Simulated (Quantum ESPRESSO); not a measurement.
# Collinear magnetic orders of Li2CuO2 with Quantum ESPRESSO

Does Li2CuO2 prefer parallel or opposed moments?

Main program and level: Quantum ESPRESSO 7.5; PBEsol with U = 6 eV on Cu d (ortho-atomic projectors); plane waves with GBRV 1.5 PBEsol potentials, no spin-orbit coupling.

**Measured values to reproduce.**

“Oxygen Moment Formation and Canting in Li2CuO2” (2003, arxiv:cond-mat/0308209) reports for Li2CuO2, orthorhombic Immm, by single-crystal neutron diffraction (floating-zone single crystal, 2 K): moment (ordered moment per Cu site, collinear a-axis model with aspherical Cu …) 0.963 ± 0.014 μB [model-dependent refinement with high chi2 (11.1); Cu moment ranges 0.91-0.96 muB between …].

This is a report of a sequence of runs, with most program output left out.

### 1. Set-up

It takes space group Immm (No. 71, orthorhombic). Conventional cell: a = 2.860 Å, b = 3.654 Å, c = 9.377 Å, α = 90.00°, β = 90.00°, γ = 90.00°. Nearest to Li lie 4 O at 1.94 to 1.97 Å. Nearest to Cu lie 4 O at 1.96 Å. O has 4 Li at 1.94 to 1.97 Å and 2 Cu at 1.96 Å nearest. Farther neighbours and most contacts between anions are not listed.

The cell comes from the Crystallography Open Database.

### 2. Run 1 (ferro +)

The signs are those of the starting moments on the seeded atoms, the atoms that are given a moment.

pw.in

```
&CONTROL
  calculation = 'scf'
  prefix = 'pwscf'
  outdir = './tmp'
  pseudo_dir = './pseudo'
  disk_io = 'nowf'
/
&SYSTEM
  ibrav = 0
  celldm(1) = 8
  nat = 5
  ntyp = 3
  ecutwfc = 40
  ecutrho = 280
  nbnd = 28
  occupations = 'smearing'
  smearing = 'fd'
  degauss = 0.00367493
  nspin = 2
  starting_magnetization(1) = 0
  starting_magnetization(2) = 0.0526
  starting_magnetization(3) = 0
/
&ELECTRONS
  conv_thr = 1d-08
  electron_maxstep = 150
  mixing_beta = 0.3
/
ATOMIC_SPECIES
Li      6.9400 li_pbesol_v1.4.uspp.F.UPF
Cu     63.5460 cu_pbesol_v1.2.uspp.F.UPF
O      15.9990 o_pbesol_v1.2.uspp.F.UPF
CELL_PARAMETERS alat
  -0.3378145285111    0.4316217144163    1.1075448600666
   0.3378145285111   -0.4316217144163    1.1075448600666
   0.3378145285111    0.4316217144163   -1.1075448600666
ATOMIC_POSITIONS crystal
Li      0.7869000000    0.2869000000    0.5000000000
Li      0.2131000000    0.7131000000    0.5000000000
Cu      0.5000000000    0.0000000000    0.5000000000
O       0.3577000000    0.3577000000    0.0000000000
O       0.6423000000    0.6423000000    0.0000000000
K_POINTS automatic
8 8 8 0 0 0
HUBBARD {ortho-atomic}
U Cu-3d 6.0000
```

Run with:

```bash
OMP_NUM_THREADS=1 mpirun -n 4 pw.x -nk 4 -in pw.in > pw.out
```

The job ended after 83 s (4 MPI ranks of Arm Neoverse V2, shared host; peak memory 0.56 GiB).

Spin moment in the atom's sphere by atom:

| atom | spin moment in the atom's sphere (μB) |
| --- | --- |
| Li1 | 0.004 |
| Li2 | 0.004 |
| Cu3 | 0.662 |
| O4 | 0.157 |
| O5 | 0.157 |

Read from the output:

- smearing term TS: 1.18e-7 eV
- magnetization: 1 μB
- absolute magnetization: 1.103 μB
- final state: ferromagnetic

Spin density in the ac plane of the conventional cell at fractional y = 0.000, with atoms of Li and Cu and O within 0.2 Å of it.

Values in e/Å³, 24 rows by 14 columns, each cell a mean:
```
0.0 0.0 0.0 0.0 0.0 0.0 0.0 0.0 0.0 0.0 0.0 0.0 0.0 0.0
0.0 0.0 0.0 0.0 0.0 0.0 0.0 0.0 0.0 0.0 0.0 0.0 0.0 0.0
0.0 0.0 0.0 0.0 0.0 0.0 0.0 0.0 0.0 0.0 0.0 0.0 0.0 0.0
0.0 0.0 0.0 0.0 0.0 0.0 0.0 0.0 0.0 0.0 0.0 0.0 0.0 0.0
0.0 0.0 0.0 0.0 0.0 0.0 0.0 0.0 0.0 0.0 0.0 0.0 0.0 0.0
0.0 0.0 0.0 0.0 0.0 0.0 0.0 0.0 0.0 0.0 0.0 0.0 0.0 0.0
0.0 0.0 0.0 0.0 0.0 0.0 0.0 0.0 0.0 0.0 0.0 0.0 0.0 0.0
0.2 0.2 0.1 0.0 0.0 0.0 0.0 0.0 0.0 0.0 0.0 0.1 0.1 0.2
0.4 0.3 0.2 0.1 0.0 0.0 0.0 0.0 0.0 0.0 0.0 0.1 0.2 0.4
0.2 0.2 0.1 0.0 0.0 0.0 0.0 0.0 0.0 0.0 0.0 0.0 0.1 0.2
0.0 0.0 0.0 0.0 0.2 0.6 0.7 0.3 0.7 0.4 0.1 0.0 0.0 0.0
0.0 0.0 0.0 0.0 0.1 1.0 2.9 3.2 2.5 0.7 0.1 0.0 0.0 0.0
0.0 0.0 0.0 0.0 0.2 1.1 2.2 1.9 2.0 0.8 0.1 0.0 0.0 0.0
0.1 0.1 0.0 0.0 0.1 0.2 0.1 0.0 0.1 0.1 0.0 0.0 0.0 0.1
0.4 0.3 0.1 0.0 0.0 0.0 0.0 0.0 0.0 0.0 0.0 0.0 0.2 0.3
0.3 0.3 0.2 0.1 0.0 0.0 0.0 0.0 0.0 0.0 0.0 0.1 0.2 0.3
0.1 0.1 0.1 0.0 0.0 0.0 0.0 0.0 0.0 0.0 0.0 0.0 0.1 0.1
0.0 0.0 0.0 0.0 0.0 0.0 0.0 0.0 0.0 0.0 0.0 0.0 0.0 0.0
0.0 0.0 0.0 0.0 0.0 0.0 0.0 0.0 0.0 0.0 0.0 0.0 0.0 0.0
0.0 0.0 0.0 0.0 0.0 0.0 0.0 0.0 0.0 0.0 0.0 0.0 0.0 0.0
0.0 0.0 0.0 0.0 0.0 0.0 0.0 0.0 0.0 0.0 0.0 0.0 0.0 0.0
0.0 0.0 0.0 0.0 0.0 0.0 0.0 0.0 0.0 0.0 0.0 0.0 0.0 0.0
0.0 0.0 0.0 0.0 0.0 0.0 0.0 0.0 0.0 0.0 0.0 0.0 0.0 0.0
0.0 0.0 0.0 0.0 0.0 0.0 0.0 0.0 0.0 0.0 0.0 0.0 0.0 0.0
```
Columns run along a (2.9 Å), rows up along c (9.4 Å), edges of the conventional cell, whose origin can differ from the input's. Atoms in or near the plane, at fractional coordinates: Li at (0.50, 0.79), Li at (0.50, 0.21), Cu at (0.50, 0.50), O at (0.00, 0.36), O at (0.00, 0.64).

Valence density in the ac plane of the conventional cell at fractional y = 0.000, with atoms of Li and Cu and O within 0.2 Å of it. It is the smooth field of the valence electrons, not physical close to the nuclei.

Ten steps, logarithmic in the rise over the least value, from '0' (0 e/Å³) to '9' (61 e/Å³), each cell a mean:
```
00000000000000
00000000000000
00000000000000
00000011100000
00000256520000
00000245420000
22110000000112
44321000001234
55421000001345
43321111111233
11112356532111
00014799863100
00113688753110
22211233321122
44321100011234
55421000001345
33210000001123
11100122100011
00000356520000
00000134310000
00000000000000
00000000000000
00000000000000
00000000000000
```
Columns run along a (2.9 Å), rows up along c (9.4 Å), edges of the conventional cell, whose origin can differ from the input's. Atoms in or near the plane, at fractional coordinates: Li at (0.50, 0.79), Li at (0.50, 0.21), Cu at (0.50, 0.50), O at (0.00, 0.36), O at (0.00, 0.64).

### 3. Start 2: antiferro q=(1/2,1/2,1/2) +−

This order needs a doubled cell of 10 atoms. The wavevector q is in fractions of the reciprocal vectors of the crystal's primitive cell, as the cells of these inputs are built from it; moments change sign between cells as cos(2π q·R).

pw.in

```
&CONTROL
  calculation = 'scf'
  prefix = 'pwscf'
  outdir = './tmp'
  pseudo_dir = './pseudo'
  disk_io = 'nowf'
/
&SYSTEM
  ibrav = 0
  celldm(1) = 8
  nat = 10
  ntyp = 4
  ecutwfc = 40
  ecutrho = 280
  nbnd = 50
  occupations = 'smearing'
  smearing = 'fd'
  degauss = 0.00367493
  nspin = 2
  starting_magnetization(1) = 0
  starting_magnetization(2) = 0.0526
  starting_magnetization(3) = -0.0526
  starting_magnetization(4) = 0
/
&ELECTRONS
  conv_thr = 2d-08
  electron_maxstep = 150
  mixing_beta = 0.3
/
ATOMIC_SPECIES
Li      6.9400 li_pbesol_v1.4.uspp.F.UPF
Cu1    63.5460 cu_pbesol_v1.2.uspp.F.UPF
Cu2    63.5460 cu_pbesol_v1.2.uspp.F.UPF
O      15.9990 o_pbesol_v1.2.uspp.F.UPF
CELL_PARAMETERS alat
  -0.6756290570221    0.8632434288326    2.2150897201332
   0.0000000000000    0.0000000000000    2.2150897201332
   0.0000000000000    0.8632434288326    0.0000000000000
ATOMIC_POSITIONS crystal
Li      0.0000000000    0.2869000000    0.5000000000
Li      0.5000000000    0.2869000000    0.5000000000
Li      0.5000000000    0.7131000000    0.5000000000
Li      0.0000000000    0.7131000000    0.5000000000
Cu1     0.0000000000    0.0000000000    0.5000000000
Cu2     0.5000000000    0.0000000000    0.5000000000
O       0.0000000000    0.3577000000    0.0000000000
O       0.5000000000    0.3577000000    0.0000000000
O       0.0000000000    0.6423000000    0.0000000000
O       0.5000000000    0.6423000000    0.0000000000
K_POINTS automatic
4 8 8 0 0 0
HUBBARD {ortho-atomic}
U Cu1-3d 6.0000
U Cu2-3d 6.0000
```

It took 5.2 min on 4 MPI ranks; peak memory 1.1 GiB.

Spin moment in the atom's sphere by atom:

```
atom  spin moment in the atom's sphere (μB)
 Li1                                  0.005
 Li2                                 -0.005
 Li3                                 -0.005
 Li4                                  0.005
 Cu5                                  0.658
 Cu6                                 -0.658
  O7                                 -0.151
  O8                                  0.151
  O9                                 -0.151
 O10                                  0.151
```

Numbers from this step:

```
smearing term TS       : 2.19e-8 eV
magnetization          : 0 μB
absolute magnetization : 2.173 μB
final state            : antiferromagnetic
```

Spin density in the bc plane at fractional x = 0.000, with atoms of Li and Cu and O within 0.2 Å of it.

Ten even steps from '_' (-0.3 e/Å³) to '@' (2.3 e/Å³), each cell a mean:
```
..................____........______................
....................................................
....................................................
....................................................
@@................................................++
--................................................::
....................................................
....................................................
....................__..........__..................
................________......________..............
```
Columns run along b (9.4 Å), rows up along c (3.7 Å). Atoms in or near the plane, at fractional coordinates: Li at (0.29, 0.50), Li at (0.71, 0.50), Cu at (0.00, 0.50), O at (0.36, 0.00), O at (0.64, 0.00).

Valence density in the bc plane at fractional x = 0.000, with atoms of Li and Cu and O within 0.2 Å of it. It is the smooth field of the valence electrons, not physical close to the nuclei.

Values in e/Å³, 6 rows by 16 columns, each cell a mean:
```
 0  0  0  0  1  4  3  0  0  2  4  1  0  0  0  0
 1  0  0  0  0  0  0  0  0  0  0  0  0  0  0  1
31  1  0  0  6  2  0  0  0  0  0  7  1  0  0 16
17  1  0  0  3  1  0  0  0  0  0  3  0  0  0  9
 0  0  0  0  0  1  1  0  0  0  1  0  0  0  0  0
 0  0  0  0  1  5  4  0  0  2  6  2  0  0  0  0
```
Columns run along b (9.4 Å), rows up along c (3.7 Å). Atoms in or near the plane, at fractional coordinates: Li at (0.29, 0.50), Li at (0.71, 0.50), Cu at (0.00, 0.50), O at (0.36, 0.00), O at (0.64, 0.00).

### 4. Run 3, typed as antiferro q=(0,1/2,0) +−

The cell is doubled to 10 atoms to hold this order.

pw.in

```
&CONTROL
  calculation = 'scf'
  prefix = 'pwscf'
  outdir = './tmp'
  pseudo_dir = './pseudo'
  disk_io = 'nowf'
/
&SYSTEM
  ibrav = 0
  celldm(1) = 8
  nat = 10
  ntyp = 4
  ecutwfc = 40
  ecutrho = 280
  nbnd = 50
  occupations = 'smearing'
  smearing = 'fd'
  degauss = 0.00367493
  nspin = 2
  starting_magnetization(1) = 0
  starting_magnetization(2) = 0.0526
  starting_magnetization(3) = -0.0526
  starting_magnetization(4) = 0
/
&ELECTRONS
  conv_thr = 2d-08
  electron_maxstep = 150
  mixing_beta = 0.3
/
ATOMIC_SPECIES
Li      6.9400 li_pbesol_v1.4.uspp.F.UPF
Cu1    63.5460 cu_pbesol_v1.2.uspp.F.UPF
Cu2    63.5460 cu_pbesol_v1.2.uspp.F.UPF
O      15.9990 o_pbesol_v1.2.uspp.F.UPF
CELL_PARAMETERS alat
  -0.3378145285111    0.4316217144163    1.1075448600666
   0.6756290570221   -0.8632434288326    2.2150897201332
   0.3378145285111    0.4316217144163   -1.1075448600666
ATOMIC_POSITIONS crystal
Li      0.7869000000    0.1434500000    0.5000000000
Li      0.7869000000    0.6434500000    0.5000000000
Li      0.2131000000    0.3565500000    0.5000000000
Li      0.2131000000    0.8565500000    0.5000000000
Cu1     0.5000000000    0.0000000000    0.5000000000
Cu2     0.5000000000    0.5000000000    0.5000000000
O       0.3577000000    0.1788500000    0.0000000000
O       0.3577000000    0.6788500000    0.0000000000
O       0.6423000000    0.3211500000    0.0000000000
O       0.6423000000    0.8211500000    0.0000000000
K_POINTS automatic
8 4 8 0 0 0
HUBBARD {ortho-atomic}
U Cu1-3d 6.0000
U Cu2-3d 6.0000
```

The job ended after 5.3 min (4 MPI ranks; peak memory 1.1 GiB).

Spin moment in the atom's sphere by atom:

| atom | spin moment in the atom's sphere (μB) |
| --- | --- |
| Li1 | -0.005 |
| Li2 | 0.005 |
| Li3 | 0.005 |
| Li4 | -0.005 |
| Cu5 | 0.665 |
| Cu6 | -0.665 |
| O7 | -0.003 |
| O8 | 0.003 |
| O9 | 0.003 |
| O10 | -0.003 |

Numbers from this step:

```yaml
smearing_term_ts: 1.42e-8 eV
magnetization: 0 μB
absolute_magnetization: 1.889 μB
final_state: antiferromagnetic
```

### 5. The states side by side

An order is kept where moments of 0.15 μB or more survive with the typed signs; meshes match where a doubled cell samples the same k points as the first cell.

Orders:

```csv
start,final state,typed order kept,energy over the lowest (meV a seeded atom),largest site moment (μB),net moment (μB a cell of the first run),mesh matched,CPU time (s)
ferro +,ferromagnetic,yes,3.81,0.6622,1,yes,332.9
"antiferro q=(1/2,1/2,1/2) +-",antiferromagnetic,yes,0,0.6585,0,yes,1239
"antiferro q=(0,1/2,0) +-",antiferromagnetic,yes,11.65,0.6654,0,yes,1274
```

### 6. Couplings from the energies

E = −Σ J e·e over ordered pairs of unit vectors, so each pair counts twice. As many shells are taken as there are differences of energy, so the couplings are solved for and no residual tests the model; further shells are folded in, and shells whose pairs keep their relative signs in all orders cancel and are not probed. Couplings from the energies:

```csv
pair,distance (Å),neighbours an atom,J (meV)
Cu-Cu,2.86,2,2.437
Cu-Cu,5.231,8,-0.2381
```

### 7. Occupations of the corrected shells in the lowest state

Occupations of the Hubbard shells:

```csv
block,type,shell,spin,electrons,occupation numbers
5,Cu1,3d,up,4.923,0.961 0.988 0.990 0.990 0.994
5,Cu1,3d,down,4.285,0.373 0.952 0.985 0.987 0.987
6,Cu2,3d,up,4.285,0.373 0.952 0.985 0.987 0.987
6,Cu2,3d,down,4.923,0.961 0.988 0.990 0.990 0.994
```

### 8. What came out

```yaml
lowest_state_found: antiferromagnetic (from antiferro q=(1/2,1/2,1/2) +-)
largest_site_moment: 0.658 μB
next_state_with_moments: ferromagnetic, 3.81 meV a seeded atom higher
j_of_the_weightiest_shell: 2.44 meV
```

The largest moment changes by 1.0 % between the kept orders, as for well localised moments. Only these 3 starts were compared; other wavevectors, canted and longer-period orders were not. A computed site moment is spin alone and hangs on the region that is counted: the program's spheres do not touch and miss the tail of the moment. Measured moments hold any orbital part as well, and belong to the order of the sample, which need not be the order of this run.

Calculation against experiment:

| quantity | measured | in the sphere | projected shell |
| --- | --- | --- | --- |
| moment (Cu) (μB) | 0.963 | 0.66 (-31.6 %) | 0.64 (-33.8 %) |

Measured values from arxiv:cond-mat/0308209 (2003).

**Verdict.** For the moment, of the levels listed nearest comes in the sphere (-31.6 %) and farthest projected shell (-33.8 %). No cell relaxation is part of this session.

[Logs and program files are shortened in this print: banners, set-up blocks, solver, clock and traceback lines can be left out without a mark of their own.]

[Logs are printed without paths, hosts, clocks, repeated set-up lines and the standing remarks that a program may print on its own settings, such as how far it seeks lower states.]

[Hosts, paths, dates, database ids (printed as entryN), source tags and the programs' standing remarks are cut or masked in the printed files.]

[Where a cell is said to come from a database of computed structures, the database is the Materials Project.]
